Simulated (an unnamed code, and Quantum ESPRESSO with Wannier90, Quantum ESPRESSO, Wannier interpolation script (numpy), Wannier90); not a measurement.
## HfPd: Hall conductivities by two programs

Aim: run one cell of HfPd through two programs and see how far the Hall conductivities agree.

Method: PBE, plane waves, spinors with spin–orbit coupling; Wannier interpolation, in the unnamed code, and Quantum ESPRESSO with Wannier90.

This is a report of a sequence of runs, with most program output left out.

In doubt: a PseudoDojo file used here is known to give poor structures and forces (steps 5, 6, 7, 8, 9), which bears on pressures, cells, forces and phonons.

## (1) Set-up

It takes space group Pm-3m (No. 221, cubic). Conventional cell: a = 3.306 Å, b = 3.306 Å, c = 3.306 Å, α = 90.00°, β = 90.00°, γ = 90.00°. Hf has 8 Pd at 2.86 Å nearest. Pd has 8 Hf at 2.86 Å nearest. Farther neighbours are not listed.

The cell is taken from the Materials Project. The cell comes from a database of computed structures and need not be a phase that has been made.

## (2) Self-consistent run, the unnamed code

A spin Hall current needs spin–orbit coupling here, so the states are spinors from the start. The run fixes the density and the energy scale for the windows of the Wannier step. A path through the zone is solved too, as a test for the model.

input.yaml

```yaml
crystal:
  lattice:
    - [3.30558441, 0.0, 0.0]
    - [0.0, 3.30558441, 0.0]
    - [0.0, 0.0, 3.30558441]
  atoms:
    - { symbol: Hf, position: [0.0, 0.0, 0.0] }
    - { symbol: Pd, position: [0.5, 0.5, 0.5] }
kpoints:
  mp_grid: { grid: [6, 6, 6] }
  band_path:
    path:
      - [0.0, 0.0, 0.0]
      - [0.0, 0.5, 0.0]
      - [0.5, 0.5, 0.0]
      - [0.0, 0.0, 0.0]
      - [0.5, 0.5, 0.5]
      - [0.0, 0.5, 0.0]
    npoints: 15
scf:
  occupations: { method: fermi_dirac, width: 0.05 }
  n_extra_bands: 24
  max_iter: 120
  lower_state_search: "off"
hamiltonian:
  xc: pbe
  pseudopotentials: { kind: paw_fr, paw: { folder: soft_1 } }
magnetization:
  noncollinear: true
  spin_orbit: true
output:
  write_bands: true
  eigenvalues: true
checkpoint:
  write: ck
```

Launch:

```
$ dft run input.yaml --threads 4 --pin off --max-ram 9216MiB --backend cpu --events-out ev --progress --plain --runs-dir out
```

It took 7.8 s on 4 threads of AMD EPYC 7B13 (Zen 3), shared host; peak memory 0.61 GiB.

Read from the output:

| Item | Value |
| --- | --- |
| Fermi energy | 20.00 eV |

The run, held to time reversal, converged; its Fermi energy lies at 20.00 eV on this program's zero.

## (3) Wannier functions

The dense sums are done on a tight-binding model made from this coarse mesh. The frozen window covers the Fermi energy, where the model has to be best; the outer window reaches high to give the trial orbitals states to project on.

Trial orbitals: Hf 6s, Hf 6p, Hf 5d, Pd 5s, Pd 5p and Pd 4d (36 spinor functions). The windows are counted from the Fermi energy of the run before: outer to 36.1 eV above it, frozen to 3.0 eV.

input.yaml, the sections that differ from step 2:

```yaml
kpoints:
  mp_grid: { grid: [6, 6, 6] }
checkpoint:
  read: ck
output:
  wannier:
    kmesh: [4, 4, 4]
    projections:
      - { species: Hf, l: s, shell: 6 }
      - { species: Hf, l: p, shell: 6 }
      - { species: Hf, l: d, shell: 5 }
      - { species: Pd, l: s, shell: 5 }
      - { species: Pd, l: p, shell: 5 }
      - { species: Pd, l: d, shell: 4 }
    seedname: w
    disentanglement:
      window: [11.8, 56.14]
      frozen_window: [11.8, 23.0]
      conv_tol: 1.0e-07
      mix: 1.0
    minimise: true
    stability_check: false
    conv_tol: 1.0e-05
    max_iter: 1500
    write_tb: true
# crystal, scf, hamiltonian, magnetization: as in step 2
```

The job ended after 18 s (4 threads; peak memory 0.83 GiB; 53 s of CPU time).

This step gave:

* gauge-invariant spread: 32.52 Å²
* total spread: 39.30 Å²
* line searches of the spread: 168
* subspace iterations: 50

The run warns that some states missed the solver's threshold; the test on the path below shows whether that reached the model.

## (4) Interpolation on dense meshes

Now the model is summed over the zone. Several meshes show the convergence; the finer ones use the symmetry of the state to skip equivalent points.

A script picks the subspace from the projections, lowers the spread by a short descent, and takes spin and orbital operators from the orthonormalised projections. Pairs of states closer than 0.02 eV are damped in the spin and orbital sums (the key broadening serves the optics alone). Meshes are rounded to multiples of the Wannier mesh, and the results are averaged over the point group, which imposes its zeros and equalities. The tops of the windows are set anew from the energies on the Wannier mesh. The key l_leaves_out drops the listed p shells from the orbital operator. 

berry.in

```
seed = w
model = projections
fermi_energy = 19.99779
temperature = 300
threads = 4
electrons = 14
meshes = 28 28 28  64 64 64  96 96 96
reduce_mesh = true
outer_window = 11.8 54.61
frozen_window = 11.8 23.00
subspace_iterations = 15
spread_steps = 150
start = atomic
l_leaves_out = 2 5  # p shells of the metals
broadening = 0.2
bands_file = bands.tsv
path = 0 0 0  0 0.5 0  0.5 0.5 0  0 0 0  0.5 0.5 0.5  0 0.5 0
check_window = 1.5
```

Launch:

```
$ python berry.py berry.in
```

The job ended after 45 s (4 threads; peak memory 0.36 GiB).

The model follows the run's bands within 1.5 eV of the Fermi energy to 29 meV r.m.s. and 117 meV at worst, inside the 50 and 400 meV that were set as limits.

On the meshes from coarse to fine the spin Hall component z:xy at 300 K reads 342, 339 and 341 (hbar/e) S/cm. The last step changes it by under 1 %, so at the Fermi energy the sum has settled for this model.

T = 300 K, mesh [96, 96, 96]. Table of spin Hall conductivity, z:xy = x:yz = y:zx by shift of the Fermi energy, zero at the neutral filling:

shift of the Fermi energy (eV), spin Hall conductivity, z:xy = x:yz = y:zx ((hbar/e) S/cm) and a bar from the least value:
```
    -1.50        973 ##############################
    -1.40        856 ############################
    -1.30        571 #######################
    -1.20        427 #####################
    -1.10        332 ###################
    -1.00        280 ##################
    -0.90        265 ##################
    -0.80        275 ##################
    -0.65        323 ###################
    -0.55        362 ####################
    -0.45        391 ####################
    -0.35        404 ####################
    -0.25        406 ####################
    -0.15        396 ####################
    -0.05        364 ####################
     0.00        341 ###################
     0.05        314 ###################
     0.15        246 ##################
     0.25        170 ################
     0.35         83 ###############
     0.45        -33 #############
     0.55       -247 #########
     0.65       -460 ######
     0.80       -591 ####
     0.90       -594 ####
     1.00       -518 #####
     1.10       -417 #######
     1.20       -456 ######
     1.30       -582 ####
     1.40       -673 ##
     1.50       -805
```

## (5) Self-consistent run, Quantum ESPRESSO

The second program starts from the same cell.

scf.in

```
&control
  calculation = 'scf', prefix = 'w', outdir = './tmp', pseudo_dir = './pseudo'
/
&system
  ibrav = 0, nat = 2, ntyp = 2
  ecutwfc = 70
  occupations = 'smearing', smearing = 'fd', degauss = 0.003675
  nbnd = 55
  noncolin = .true., lspinorb = .true.
/
&electrons
  conv_thr = 1e-09, mixing_beta = 0.4, mixing_mode = 'plain', electron_maxstep = 100
/
CELL_PARAMETERS angstrom
 3.30558441 0.00000000 0.00000000
 0.00000000 3.30558441 0.00000000
 0.00000000 0.00000000 3.30558441
ATOMIC_SPECIES
 Hf 1.0 Hf.upf
 Pd 1.0 Pd.upf
ATOMIC_POSITIONS crystal
 Hf 0.00000000 0.00000000 0.00000000
 Pd 0.50000000 0.50000000 0.50000000
K_POINTS automatic
 6 6 6 0 0 0
```

Launch:

```
$ OMP_NUM_THREADS=1 mpirun -n 4 pw.x -nk 4 -in scf.in > scf.out
```

This step gave:

```yaml
fermi_energy: 17.90 eV
```

The run, held to time reversal, converged; its Fermi energy lies at 17.90 eV on this program's zero.

## (6) States on the Wannier mesh

This interface needs every point of a uniform mesh, without symmetry, and many empty states for the outer window.

nscf.in

```
&control
  calculation = 'nscf', prefix = 'w', outdir = './tmp', pseudo_dir = './pseudo', verbosity = 'low'
/
&system
  ibrav = 0, nat = 2, ntyp = 2
  ecutwfc = 70
  occupations = 'smearing', smearing = 'fd', degauss = 0.003675
  nbnd = 90
  noncolin = .true., lspinorb = .true.
  nosym = .true., noinv = .true.
/
&electrons
  conv_thr = 1e-09, mixing_beta = 0.4, mixing_mode = 'plain', electron_maxstep = 100, diago_full_acc = .true.
/
CELL_PARAMETERS angstrom
 3.30558441 0.00000000 0.00000000
 0.00000000 3.30558441 0.00000000
 0.00000000 0.00000000 3.30558441
ATOMIC_SPECIES
 Hf 1.0 Hf.upf
 Pd 1.0 Pd.upf
ATOMIC_POSITIONS crystal
 Hf 0.00000000 0.00000000 0.00000000
 Pd 0.50000000 0.50000000 0.50000000
K_POINTS crystal
64
 0.0000000000 0.0000000000 0.0000000000 0.01562500
 0.0000000000 0.0000000000 0.2500000000 0.01562500
 0.0000000000 0.0000000000 0.5000000000 0.01562500
 ... (the rest of the uniform mesh)
```

Launch:

```
$ OMP_NUM_THREADS=1 mpirun -n 4 pw.x -nk 4 -in nscf.in > nscf.out
```

## (7) Overlaps, projections and spin matrices

Overlaps between neighbouring points give spreads and the position operator; the spin matrices serve the spin current.

pw2wan.in

```
&inputpp
  outdir = './tmp', prefix = 'w', seedname = 'w'
  write_mmn = .true., write_amn = .true., write_spn = .true., spn_formatted = .true.
/
```

Launch:

```
$ OMP_NUM_THREADS=1 mpirun -n 4 pw2wannier90.x -in pw2wan.in > pw2wannier90.out
```

## (8) Wannier90

The subspace is chosen for smoothness across the zone with the frozen states kept; with no localisation steps the functions are the projections of the trial orbitals on that subspace.

w.win

```
num_wann = 36
num_bands = 74
exclude_bands = 1-16
dis_win_max = 56.3
dis_froz_max = 20.9
dis_num_iter = 100
dis_conv_tol = 1e-7
dis_mix_ratio = 0.8
num_iter = 0
conv_tol = 1e-6
conv_window = 4
num_print_cycles = 50
guiding_centres = true
spinors = true
spn_formatted = true
write_u_matrices = true
begin projections
f=0.000000,0.000000,0.000000:s;p;d
f=0.500000,0.500000,0.500000:s;p;d
end projections
begin unit_cell_cart
ang
 3.30558441 0.00000000 0.00000000
 0.00000000 3.30558441 0.00000000
 0.00000000 0.00000000 3.30558441
end unit_cell_cart
begin atoms_frac
Hf 0.00000000 0.00000000 0.00000000
Pd 0.50000000 0.50000000 0.50000000
end atoms_frac
mp_grid = 4 4 4
begin kpoints
 0.0000000000 0.0000000000 0.0000000000
 0.0000000000 0.0000000000 0.2500000000
 0.0000000000 0.0000000000 0.5000000000
 ... (the rest of the uniform mesh)
end kpoints
```

Launch:

```
$ OMP_NUM_THREADS=1 mpirun -n 4 wannier90.x w > wannier90.out
```

This step gave:

```
gauge-invariant spread : 32.05 Å²
diagonal spread        : 6.93e-4 Å²
off-diagonal spread    : 22.96 Å²
total spread           : 55.01 Å²
```

Interpolated by postw90 (geninterp) along a path through the zone, the model misses the run's bands near the Fermi energy by 23 meV r.m.s. (94 meV at most).

## (9) Interpolation on dense meshes

The same sums are made on Wannier90's model.

A script takes Wannier90's subspace and gauge as they are, with no iterations of its own, and reads the exact spin matrices. Pairs of states closer than 0.02 eV are damped in the spin and orbital sums (the key broadening serves the optics alone). Meshes are rounded to multiples of the Wannier mesh, and the results are averaged over the point group, which imposes its zeros and equalities. The key l_leaves_out drops the listed p shells from the orbital operator. 

berry.in

```
seed = w
model = wannier90
reduce_mesh = true
fermi_energy = 17.89669
temperature = 300
threads = 4
electrons = 14
meshes = 28 28 28  64 64 64  96 96 96
outer_window = 9.65 56.3
frozen_window = 9.65 20.9
l_leaves_out = 2 5  # p shells of the metals
broadening = 0.1
```

Launch:

```
$ python berry.py berry.in
```

The job ended after 40 s (4 threads; peak memory 0.36 GiB).

The model follows the run's bands within 1.5 eV of the Fermi energy to 23 meV r.m.s. and 94 meV at worst, inside the 50 and 400 meV that were set as limits.

On the meshes from coarse to fine the spin Hall component z:xy at 300 K reads 327, 328 and 329 (hbar/e) S/cm. The last step changes it by under 1 %, so at the Fermi energy the sum has settled for this model.

## (10) Side by side

Potentials: PAW in the unnamed code, norm-conserving in Quantum ESPRESSO. Cutoffs 420 and 952.4 eV, self-consistent meshes 6×6×6 and 6×6×6, smearing 0.05 and 0.05 eV.

| quantity | unnamed code | Quantum ESPRESSO |
| --- | --- | --- |
| spin Hall conductivity ((hbar/e) S/cm) | 341 | 329 |
| miss along the path near the Fermi energy, r.m.s. (eV) | 0.02948 | 0.0232 |

The runs together, line z:xy. The spin Hall conductivity, z:xy by shift of the Fermi energy, zero at the neutral filling; values in (hbar/e) S/cm:

| shift of the Fermi energy (eV) | unnamed code | Quantum ESPRESSO |
| --- | --- | --- |
| -1.50 | 973 | 956 |
| -1.35 | 704 | 702 |
| -1.20 | 427 | 426 |
| -1.05 | 301 | 300 |
| -0.95 | 269 | 269 |
| -0.80 | 275 | 279 |
| -0.65 | 323 | 329 |
| -0.50 | 379 | 384 |
| -0.35 | 404 | 408 |
| -0.20 | 403 | 404 |
| -0.05 | 364 | 354 |
| 0.00 | 341 | 329 |
| 0.05 | 314 | 300 |
| 0.20 | 210 | 194 |
| 0.35 | 82.9 | 72.3 |
| 0.50 | -122 | -119 |
| 0.65 | -460 | -459 |
| 0.80 | -591 | -567 |
| 0.95 | -567 | -546 |
| 1.05 | -463 | -451 |
| 1.20 | -456 | -451 |
| 1.35 | -628 | -620 |
| 1.50 | -805 | -788 |

## (11) Size in conductance quanta

The volume an atom is 18.06 Å³, and its cube root, d = 2.62 Å, serves as a length scale. One conductance quantum over that length gives (e²/h)/d = 3.874×10⁻⁵ S / 2.62×10⁻⁸ cm = 1479 S/cm. The computed 329 (ħ/e) × S/cm is 0.22 of that. For a sample with a resistivity of 50 μΩ cm (σ = 2×10⁴ S/cm, a value assumed for the example) the spin Hall angle, θ = (2e/ħ) σ_s/σ, would be 2 × 329/20000 = 3.3 %; authors who leave out the factor 2 quote half of that.

## (12) Outcome

| Item | Value |
| --- | --- |
| spin Hall conductivity, the unnamed code | 341 (hbar/e) S/cm |
| spin Hall conductivity, Quantum ESPRESSO | 329 (hbar/e) S/cm |

In words: The spin Hall conductivities, 341 and 329, differ by 3.5 % of the larger. Along the transition series the intrinsic spin Hall conductivity tends to be negative up to about seven s and d electrons an atom and positive beyond, following the sign of L·S. This crystal has 7, near the change of sign. Over the scan the two curves (z:xy) lie furthest apart at a shift of 0.85 eV (-598 against -573), which is 2.5 % of the larger curve's peak. Both models are summed by one script on like meshes, so this tests the states and the Wannier functions, not the sum. The spin operators differ too: projected for the unnamed code, exact for Quantum ESPRESSO. postw90, at 0 K, on coarse meshes and at the typed Fermi energy, gives a spin Hall component z:xy of 402 on 20×20×20; sums at 0 K on such meshes scatter, so these are rough checks. Only the intrinsic part is computed; wherever there are carriers, scattering adds side-jump and skew parts of either sign. The cell comes from a database of computed structures and need not be a phase that has been made.

[Logs and program files are shortened in this print: banners, set-up blocks, solver, clock and traceback lines can be left out without a mark of their own.]

[Logs are printed without paths, hosts, clocks, repeated set-up lines and the standing remarks that a program may print on its own settings, such as how far it seeks lower states.]

[Hosts, paths, dates, database ids (printed as entryN), source tags and the programs' standing remarks are cut or masked in the printed files.]

[Where a cell is said to come from a database of computed structures, the database is the Materials Project.]

[Lattice constants of own cells that a recipe calls measured were typed without a cited source.]

[This study's Quantum ESPRESSO runs used version 7.5.]
